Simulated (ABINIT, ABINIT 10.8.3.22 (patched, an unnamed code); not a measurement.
**How the form of the self-energy moves the gap of SrCl2 (Fm-3m)**

How much does the gap of SrCl2 (Fm-3m) depend on the approximation to the self-energy?

Calculated with ABINIT 10.8.3.22 (patched build); PBE and many-body steps on it, plane waves.

### Step 1. The structure

It takes space group Fm-3m (No. 225, cubic). Conventional cell: a = 6.977 Å, b = 6.977 Å, c = 6.977 Å, α = 90.00°, β = 90.00°, γ = 90.00°. Nearest to Sr lie 8 Cl at 3.02 Å. Cl has 4 Sr at 3.02 Å nearest. Farther neighbours and most contacts between anions are not listed.

The cell and positions come from the Crystallography Open Database and are kept as given unless a step says otherwise.

### Step 2. Empty states on the mesh, 2×2×2 mesh, 163 bands

This step: ABINIT 10.8.3.22 (patched build); DFT, PBE, plane waves, norm-conserving pseudopotentials.

The sums over transitions need many empty states on a uniform mesh; this step solves for them.

run.abi

```
acell 3*1.0 Angstrom
rprim 
  -0.000000000000 3.488350000000 3.488350000000
  3.488350000000 -0.000000000000 3.488350000000
  3.488350000000 3.488350000000 -0.000000000000
ntypat 2
znucl 38 17
natom 3
typat 1 2 2
xred 
  0.000000000000 0.000000000000 0.000000000000
  0.250000000000 0.250000000000 0.250000000000
  0.750000000000 0.750000000000 0.750000000000
pp_dirpath "pseudos"
pseudos "Sr.upf, Cl.upf"
ecut 28
ngkpt 2 2 2
nshiftk 1
shiftk 0 0 0
kptopt 1
chksymbreak 0
iscf -2
irdden 1
istwfk *1
nband 163
nbdbuf 14
tolwfr 1e-09
nstep 60
prtvol 0
indata_prefix "in"
outdata_prefix "out"
tmpdata_prefix "tmp"
```

On the command line:

```sh
$ abinit run.abi > log
```

Numbers of over 12 decimals in the logs are rounded to 6 here.

What it wrote:

```text
.Version 10.8.3.22 of ABINIT. v10.8.2 released Aug 2026.

 Symmetries : space group Fm -3 m (#225); Bravais cF (face-center cubic)
[... echo of the input left out ...]
== DATASET  1 ==================================================================
-   mpi_nproc: 1, omp_nthreads: -1 (-1 if OMP is not activated)

--- !DatasetInfo
iteration_state: {dtset: 1, }
dimensions: {natom: 3, nkpt: 3, mband: 163, nsppol: 1, nspinor: 1, nspden: 1, mpw: 4088, }
cutoff_energies: {ecut:  28.0, pawecutdg:  -1.0, }
[...]
2.64195    2.68519    2.68519    2.68519    2.77694    2.80786    2.81252    2.81252
   2.84292    2.84292    2.84292    2.91767    2.91780    2.91829    2.93530    2.93631
   2.93764    2.93837    2.94532
 prteigrs : prtvol=0 or 1, do not print more k-points.

== END DATASET(S) ==============================================================
================================================================================

 -outvars: echo values of variables after computation  --------
            nband         163
             nkpt           3
          spgroup         225
 [... the other variables as echoed above ...]

 Calculation completed.
```

Elapsed: 78 s, on 1 MPI rank of Arm Neoverse V1, shared host; peak memory 0.11 GiB.

This step gave:

| Property | Result |
| --- | --- |
| gap | 5.343 eV |
| k of the valence top | 0.5, 0.5, 0 |
| k of the conduction bottom | 0, 0, 0 |
| least direct gap | 5.512 eV |
| k points computed | 3 |
| lowest point of the top converged band, above the valence top | 73.8969 eV |

On this mesh the gap is 5.343 eV.

The density comes from a self-consistent run that is not shown.

### Step 3. Screening, 2×2×2 mesh, 68 bands, screening to 114.3 eV

The RPA dielectric matrix is built and inverted for each q.

This step: RPA screening on PBE, plane waves, norm-conserving pseudopotentials.

run.abi, as its differences from that of step 2:

```diff
@@ -21,10 +21,11 @@
 chksymbreak 0
-iscf -2
-irdden 1
 istwfk *1
-nband 163
-nbdbuf 14
-tolwfr 1e-09
-nstep 60
-prtvol 0
+occopt 1
+irdwfk 1
+optdriver 3
+nband 68
+ecuteps 4.2
+inclvkb 2
+awtr 1
+symchi 1
 indata_prefix "in"
```

On the command line:

```sh
$ abinit run.abi > log
```

What it wrote:

```text
.Version 10.8.3.22 of ABINIT. v10.8.2 released Aug 2026.

 Symmetries : space group Fm -3 m (#225); Bravais cF (face-center cubic)
[... echo of the input left out ...]
== DATASET  1 ==================================================================
-   mpi_nproc: 1, omp_nthreads: -1 (-1 if OMP is not activated)

--- !DatasetInfo
iteration_state: {dtset: 1, }
dimensions: {natom: 3, nkpt: 3, mband: 68, nsppol: 1, nspinor: 1, nspden: 1, mpw: 4088, }
cutoff_energies: {ecut:  28.0, pawecutdg:  -1.0, }
electrons: {nelect:   2.40000000E+01, charge:   0.00000000E+00, occopt:   1.00000000E+00, tsmear:   1.00000000E-02, }

 SCREENING: Calculation of the susceptibility and dielectric matrices

 Based on a program developped by R.W. Godby, V. Olevano, G. Onida, and L. Reining.
 Incorporated in ABINIT by V. Olevano, G.-M. Rignanese, and M. Torrent.
.Using double precision arithmetic ; gwpc =  8

[... cell and pseudopotentials left out ...]
--------------------------------------------------------------------------------

 ==== K-mesh for the wavefunctions ====
 Number of points in the irreducible wedge :     3
[... list of points left out ...]
 Together with 48 symmetry operations and time-reversal symmetry
 yields     8 points in the full Brillouin Zone.

 ==== Q-mesh for the screening function ====
 Number of points in the irreducible wedge :     3
[... list of points left out ...]
 Together with 48 symmetry operations and time-reversal symmetry
 yields     8 points in the full Brillouin Zone.

 setmesh: FFT mesh size selected  =    32x   32x   32
          total number of points  =        32768

 vcoul_init : cutoff-mode = AUXILIARY_FUNCTION
 q-points for optical limit:   1
     1)      0.000010    0.000020    0.000030

- screening: taking advantage of time-reversal symmetry
- Maximum band index for partially occupied states nbvw = 12
- Remaining bands to be divided among processors   nbcw = 56
- Number of bands treated by each node ~56

 Number of electrons calculated from density =   24.0000; Expected =   24.0000
 average of density, n =  0.041891
 r_s =    1.7862
 omega_plasma =   19.7432 [eV]

 calculating chi0 at frequencies [eV] :
  1    0.000000E+00    0.000000E+00
  2    0.000000E+00    1.974321E+01

--------------------------------------------------------------------------------
  q-point number  1        q = ( 0.000000, 0.000000, 0.000000) [r.l.u.]
--------------------------------------------------------------------------------
[... chi0 elements left out ...]
 For q-point:  0.000010 0.000020 0.000030
  dielectric constant =   2.8636
  dielectric constant without local fields =   3.3705

  Average fulfillment of the sum rule on Im[epsilon] for q-point    1 :     60.57  [%]
[... wings left out ...]
  q-point number  2        q = ( 0.500000, 0.000000, 0.000000) [r.l.u.]
--------------------------------------------------------------------------------
[... chi0 elements left out ...]
  Average fulfillment of the sum rule on Im[epsilon] for q-point    2 :     69.26  [%]

 [... 1 further q-points ...]
```

Elapsed: 10 s, on 1 MPI rank; peak memory 0.2 GiB.

This step gave:

| Property | Result |
| --- | --- |
| ε∞ with local fields, on this mesh, along the program's q direction | 2.864 |
| the same without local fields | 3.370 |
| plasma frequency | 19.74 eV |
| plane waves in the screening matrix | 259 |

Local fields lower ε∞ by 15 %. On a Γ-centred mesh this coarse the value itself is usually too large, while a short band sum pulls it down.

### Step 4. G0W0, Godby-Needs plasmon pole

The self-energy is evaluated for the states that the input lists, and the levels follow from it, in one-shot runs by the linearised quasiparticle equation.

This step: G0W0 on PBE, plane waves, norm-conserving pseudopotentials.

run.abi, as its differences from that of step 3:

```diff
@@ -24,8 +24,17 @@
 irdwfk 1
-optdriver 3
+optdriver 4
 nband 68
+gwcalctyp 0
+ecutsigx 28
+symsigma 1
+nkptgw 2
+kptgw 
+  0.5000000000 0.5000000000 0.0000000000
+  0.0000000000 0.0000000000 0.0000000000
+bdgw 
+  10 14
+  10 15
 ecuteps 4.2
-inclvkb 2
-awtr 1
-symchi 1
+irdscr 1
+ppmodel 1
 indata_prefix "in"
```

On the command line:

```sh
$ abinit run.abi > log
```

What it wrote:

```text
.Version 10.8.3.22 of ABINIT. v10.8.2 released Aug 2026.

 Symmetries : space group Fm -3 m (#225); Bravais cF (face-center cubic)
[... echo of the input left out ...]
== DATASET  1 ==================================================================
-   mpi_nproc: 1, omp_nthreads: -1 (-1 if OMP is not activated)

--- !DatasetInfo
iteration_state: {dtset: 1, }
dimensions: {natom: 3, nkpt: 3, mband: 68, nsppol: 1, nspinor: 1, nspden: 1, mpw: 4088, }
cutoff_energies: {ecut:  28.0, pawecutdg:  -1.0, }
electrons: {nelect:   2.40000000E+01, charge:   0.00000000E+00, occopt:   1.00000000E+00, tsmear:   1.00000000E-02, }

 SIGMA: Calculation of the GW corrections

 Based on a program developped by R.W. Godby, V. Olevano, G. Onida, and L. Reining.
 Incorporated in ABINIT by V. Olevano, G.-M. Rignanese, and M. Torrent.
.Using double precision arithmetic ; gwpc =  8

[... cell and pseudopotentials left out ...]
--------------------------------------------------------------------------------

 ==== K-mesh for the wavefunctions ====
 Number of points in the irreducible wedge :     3
[... list of points left out ...]
 Together with 48 symmetry operations and time-reversal symmetry
 yields     8 points in the full Brillouin Zone.

 ==== Q-mesh for screening function ====
 Number of points in the irreducible wedge :     3
[... list of points left out ...]
 Together with 48 symmetry operations and time-reversal symmetry
 yields     8 points in the full Brillouin Zone.

 vcoul_init : cutoff-mode = AUXILIARY_FUNCTION
 q-points for optical limit:   1
     1)      0.000010    0.000020    0.000030
 setmesh: FFT mesh size selected  =    45x   45x   45
          total number of points  =        91125

 Number of electrons calculated from density =   24.0000; Expected =   24.0000
 average of density, n =  0.041891
 r_s =    1.7862
 omega_plasma =   19.7432 [eV]

 === KS Band Gaps ===
  >>>> For spin  1
   Minimum direct gap =   5.5119 [eV], located at k-point      :   0.5000  0.5000  0.0000
   Fundamental gap    =   5.3429 [eV], Top of valence bands at :   0.5000  0.5000  0.0000
                                       Bottom of conduction at :   0.0000  0.0000  0.0000
 SIGMA fundamental parameters:
 PLASMON POLE MODEL  1
 number of plane-waves for SigmaX                 4015
 number of plane-waves for SigmaC and W            259
 number of plane-waves for wavefunctions          4015
 number of bands                                    68
 number of independent spin polarizations            1
 number of spinorial components                      1
 number of k-points in IBZ                           3
 number of q-points in IBZ                           3
 number of symmetry operations                      48
 number of k-points in BZ                            8
 number of q-points in BZ                            8
 number of frequencies for dSigma/dE                 9
 frequency step for dSigma/dE [eV]                0.25
 number of omega for Sigma on real axis              0
 max omega for Sigma on real axis  [eV]           0.00
 zcut for avoiding poles [eV]                     0.10

 EPSILON^-1 parameters (SCR file):
 dimension of the eps^-1 matrix on file            259
 dimension of the eps^-1 matrix used               259
 number of plane-waves for wavefunctions          4015
 number of bands                                    68
 number of q-points in IBZ                           3
 number of frequencies                               2
 number of real frequencies                          1
 number of imag frequencies                          1

 matrix elements of self-energy operator (all in [eV])

 Perturbative Calculation

--- !SelfEnergy_ee
iteration_state: {dtset: 1, }
kpoint     : [   0.500,    0.500,    0.000, ]
spin       : 1
KS_gap     :    5.512
QP_gap     :    7.830
Delta_QP_KS:    2.318
data: !SigmaeeData |
     Band     E0 <VxcDFT>   SigX SigC(E0)      Z dSigC/dE  Sig(E)    E-E0       E
       10   1.271 -14.390 -18.136   2.509   0.812  -0.232 -15.394  -1.004   0.267
       11   1.271 -14.390 -18.136   2.509   0.812  -0.232 -15.394  -1.004   0.267
       12   1.668 -14.805 -18.519   2.521   0.811  -0.232 -15.773  -0.968   0.699
       13   7.179  -8.452  -4.054  -2.836   0.864  -0.158  -7.103   1.350   8.529
       14   8.722 -11.003  -5.545  -3.057   0.855  -0.170  -8.951   2.052  10.774

--- !SelfEnergy_ee
iteration_state: {dtset: 1, }
kpoint     : [   0.000,    0.000,    0.000, ]
spin       : 1
KS_gap     :    5.677
QP_gap     :    7.662
Delta_QP_KS:    1.985
data: !SigmaeeData |
     Band     E0 <VxcDFT>   SigX SigC(E0)      Z dSigC/dE  Sig(E)    E-E0       E
       10   1.333 -14.472 -18.305   2.556   0.812  -0.232 -15.508  -1.036   0.297
       11   1.333 -14.472 -18.305   2.556   0.812  -0.232 -15.508  -1.036   0.297
       12   1.333 -14.472 -18.305   2.556   0.812  -0.232 -15.508  -1.036   0.297
       13   7.010  -7.720  -3.616  -3.005   0.864  -0.158  -6.771   0.949   7.960
       14   7.776  -9.730  -4.691  -2.946   0.860  -0.163  -7.930   1.800   9.575
       15   7.776  -9.730  -4.691  -2.946   0.860  -0.163  -7.930   1.800   9.575

== END DATASET(S) ==============================================================
================================================================================

 -outvars: echo values of variables after computation  --------
           etotal      0.0000000000E+00
            nband          68
             nkpt           3
          spgroup         225
 [... the other variables as echoed above ...]

 Calculation completed.
```

It took 12 s on 1 MPI rank; peak memory 0.22 GiB.

Numbers from this step:

```
G0W0 gap on the points computed              : 7.261 eV
starting gap on the mesh                     : 5.343 eV
k of the valence top                         : 0.5, 0.5, 0
k of the conduction bottom                   : 0, 0, 0
Z at the valence top                         : 0.811
Z at the conduction bottom                   : 0.864
least direct G0W0 gap on the computed points : 7.663 eV
```

The gap on the mesh goes from 5.34 eV to 7.26 eV, a correction of +1.92 eV.

### Step 5. G0W0, Hybertsen-Louie plasmon pole

run.abi, as its differences from that of step 4:

```diff
@@ -38,3 +38,3 @@
 irdscr 1
-ppmodel 1
+ppmodel 2
 indata_prefix "in"
```

On the command line:

```sh
$ abinit run.abi > log
```

What it wrote:

```text
.Version 10.8.3.22 of ABINIT. v10.8.2 released Aug 2026.

 Symmetries : space group Fm -3 m (#225); Bravais cF (face-center cubic)
[... echo of the input left out ...]
== DATASET  1 ==================================================================
-   mpi_nproc: 1, omp_nthreads: -1 (-1 if OMP is not activated)

--- !DatasetInfo
iteration_state: {dtset: 1, }
dimensions: {natom: 3, nkpt: 3, mband: 68, nsppol: 1, nspinor: 1, nspden: 1, mpw: 4088, }
cutoff_energies: {ecut:  28.0, pawecutdg:  -1.0, }
electrons: {nelect:   2.40000000E+01, charge:   0.00000000E+00, occopt:   1.00000000E+00, tsmear:   1.00000000E-02, }

 SIGMA: Calculation of the GW corrections

 Based on a program developped by R.W. Godby, V. Olevano, G. Onida, and L. Reining.
 Incorporated in ABINIT by V. Olevano, G.-M. Rignanese, and M. Torrent.
.Using double precision arithmetic ; gwpc =  8

[... cell and pseudopotentials left out ...]
--------------------------------------------------------------------------------

 ==== K-mesh for the wavefunctions ====
 Number of points in the irreducible wedge :     3
[... list of points left out ...]
 Together with 48 symmetry operations and time-reversal symmetry
 yields     8 points in the full Brillouin Zone.

 ==== Q-mesh for screening function ====
 Number of points in the irreducible wedge :     3
[... list of points left out ...]
 Together with 48 symmetry operations and time-reversal symmetry
 yields     8 points in the full Brillouin Zone.

 vcoul_init : cutoff-mode = AUXILIARY_FUNCTION
 q-points for optical limit:   1
     1)      0.000010    0.000020    0.000030
 setmesh: FFT mesh size selected  =    45x   45x   45
          total number of points  =        91125

 Number of electrons calculated from density =   24.0000; Expected =   24.0000
[...]
number of omega for Sigma on real axis              0
 max omega for Sigma on real axis  [eV]           0.00
 zcut for avoiding poles [eV]                     0.10

 EPSILON^-1 parameters (SCR file):
 dimension of the eps^-1 matrix on file            259
 dimension of the eps^-1 matrix used               259
 number of plane-waves for wavefunctions          4015
 number of bands                                    68
 number of q-points in IBZ                           3
 number of frequencies                               2
 number of real frequencies                          1
 number of imag frequencies                          1

 matrix elements of self-energy operator (all in [eV])

 Perturbative Calculation

--- !SelfEnergy_ee
iteration_state: {dtset: 1, }
kpoint     : [   0.500,    0.500,    0.000, ]
spin       : 1
KS_gap     :    5.512
QP_gap     :    7.955
Delta_QP_KS:    2.443
data: !SigmaeeData |
     Band     E0 <VxcDFT>   SigX SigC(E0)      Z dSigC/dE  Sig(E)    E-E0       E
       10   1.271 -14.390 -18.136   2.331   0.848  -0.180 -15.589  -1.199   0.072
       11   1.271 -14.390 -18.136   2.331   0.848  -0.180 -15.589  -1.199   0.072
       12   1.668 -14.805 -18.519   2.348   0.847  -0.181 -15.962  -1.157   0.510
[...]
--- !SelfEnergy_ee
iteration_state: {dtset: 1, }
kpoint     : [   0.000,    0.000,    0.000, ]
spin       : 1
KS_gap     :    5.677
QP_gap     :    7.773
Delta_QP_KS:    2.096
data: !SigmaeeData |
     Band     E0 <VxcDFT>   SigX SigC(E0)      Z dSigC/dE  Sig(E)    E-E0       E
[...]
14   7.776  -9.730  -4.691  -3.048   0.886  -0.128  -7.965   1.765   9.541
       15   7.776  -9.730  -4.691  -3.048   0.886  -0.128  -7.965   1.765   9.541

== END DATASET(S) ==============================================================
================================================================================

 -outvars: echo values of variables after computation  --------
           etotal      0.0000000000E+00
            nband          68
             nkpt           3
          spgroup         225
 [... the other variables as echoed above ...]

 Calculation completed.
```

The job ended after 11 s (1 MPI rank; peak memory 0.22 GiB).

This step gave:

| Item | Value |
| --- | --- |
| G0W0 gap on the points computed | 7.363 eV |
| starting gap on the mesh | 5.343 eV |
| k of the valence top | 0.5, 0.5, 0 |
| k of the conduction bottom | 0, 0, 0 |
| Z at the valence top | 0.847 |
| Z at the conduction bottom | 0.888 |
| least direct G0W0 gap on the computed points | 7.773 eV |

Against G0W0 in ABINIT (2×2×2 mesh, 68 bands, screening to 114.3 eV, Godby-Needs plasmon pole), the gap moves by +0.102 eV.

### Step 6. G0W0, Engel-Farid plasmon pole

run.abi, as its differences from that of step 5:

```diff
@@ -38,3 +38,3 @@
 irdscr 1
-ppmodel 2
+ppmodel 4
 indata_prefix "in"
```

On the command line:

```sh
$ abinit run.abi > log
```

What it wrote:

```text
.Version 10.8.3.22 of ABINIT. v10.8.2 released Aug 2026.

 Symmetries : space group Fm -3 m (#225); Bravais cF (face-center cubic)
[... echo of the input left out ...]
== DATASET  1 ==================================================================
-   mpi_nproc: 1, omp_nthreads: -1 (-1 if OMP is not activated)

--- !DatasetInfo
iteration_state: {dtset: 1, }
dimensions: {natom: 3, nkpt: 3, mband: 68, nsppol: 1, nspinor: 1, nspden: 1, mpw: 4088, }
cutoff_energies: {ecut:  28.0, pawecutdg:  -1.0, }
[...]
Band     E0 <VxcDFT>   SigX SigC(E0)      Z dSigC/dE  Sig(E)    E-E0       E
[...]
14   7.776  -9.730  -4.691  -3.000   0.868  -0.152  -7.960   1.770   9.545
       15   7.776  -9.730  -4.691  -3.000   0.868  -0.152  -7.960   1.770   9.545

== END DATASET(S) ==============================================================
================================================================================

 -outvars: echo values of variables after computation  --------
           etotal      0.0000000000E+00
            nband          68
             nkpt           3
          spgroup         225
 [... the other variables as echoed above ...]

 Calculation completed.
```

It took 5.8 s on 1 MPI rank; peak memory 0.21 GiB.

Numbers from this step:

* G0W0 gap on the points computed: 7.318 eV
* starting gap on the mesh: 5.343 eV
* k of the valence top: 0.5, 0.5, 0
* k of the conduction bottom: 0, 0, 0
* least direct G0W0 gap on the computed points: 7.724 eV

Against G0W0 in ABINIT (2×2×2 mesh, 68 bands, screening to 114.3 eV, Godby-Needs plasmon pole), the gap moves by +0.057 eV.

[end of part 1 of 2]

[Paths, hosts, dates, memory and timing lines, banners, echoed tables and standing remarks are left out of the program output.]

[Logs are printed without paths, hosts, clocks, repeated set-up lines and the standing remarks that a program may print on its own settings, such as how far it seeks lower states.]

[Runs of the session that timed out or met a known fault of the program may be left out.]

[Hosts, paths, dates, database ids (printed as entryN), source tags and the programs' standing remarks are cut or masked in the printed files.]

[G0W0 gaps are taken among the corrected bands and points alone; a level outside them can change the order at an edge.]

[Where the unnamed code stands beside ABINIT at settings called matched, ABINIT's density can come from a denser mesh and the files from another edition; pairs whose starting gaps differed by over 0.03 eV were left out, so agreement reads better than it is.]
